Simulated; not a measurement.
In doubt: one-shot GW on d or f shells is unsure, so the values of those runs are not to be relied on.

Rows from a G0W0 calculation on FeAs2 (Lollingite) (G0W0 on LDA+U, plane waves, PAW; 4×2×6 mesh, 381 empty bands, screening to 150 eV), in eV. Spin-orbit coupling is left out.

```
row                      k  band   start       Σx  Σc at the solution      Vxc
  A                      Γ    c2  17.210  -19.640              -6.962  -26.511
  B  (0.000, 0.000, 0.333)    v1  13.390  -19.244               0.997  -17.935
  C                      Γ    c1  16.670  -10.804              -4.355  -15.391
  D                      Γ    v1  13.814  -21.692               0.651  -20.733
  E  (0.000, 0.000, 0.333)    c1  14.897  -22.784              -3.822  -28.082
  F  (0.000, 0.000, 0.333)    c2  15.025  -18.690              -3.975  -23.554
```

**Question.** Give the quasiparticle energies and the shift of each level.

The quasiparticle equation reads E = start + Σx + Σc(E) − Vxc.

```
row  E (eV)  shift (eV)
  A  17.119      −0.091
  B  13.078      −0.312
  C  16.901      +0.231
  D  13.506      −0.308
  E  16.374      +1.477
  F  15.915      +0.890
```

Limits: not at the basis limit; mesh may overstate the screening; no spin polarisation; d states lean on the start; no spin-orbit coupling; coarse k mesh.

The run (G0W0, LDA+U, FeAs2, 6 atoms, k-mesh 4×2×6, cutoff 420 eV, 381 empty bands, screening cutoff 150 eV, contour deformation) took 1.7 min on 1 × NVIDIA H100 80GB HBM3 (shared by up to 6 runs) with 3 threads of AMD EPYC 7R13 (Zen 3), shared host.

[Paths, hosts, dates, memory and timing lines, banners, echoed tables and standing remarks are left out of the program output.]

[Logs are printed without paths, hosts, clocks, repeated set-up lines and the standing remarks that a program may print on its own settings, such as how far it seeks lower states.]

[Runs of the session that timed out or met a known fault of the program may be left out.]

[Cells called generated may have been cut or substituted from an entry of the Crystallography Open Database or the Materials Project.]

[Hosts, paths, dates, database ids (printed as entryN), source tags and the programs' standing remarks are cut or masked in the printed files.]
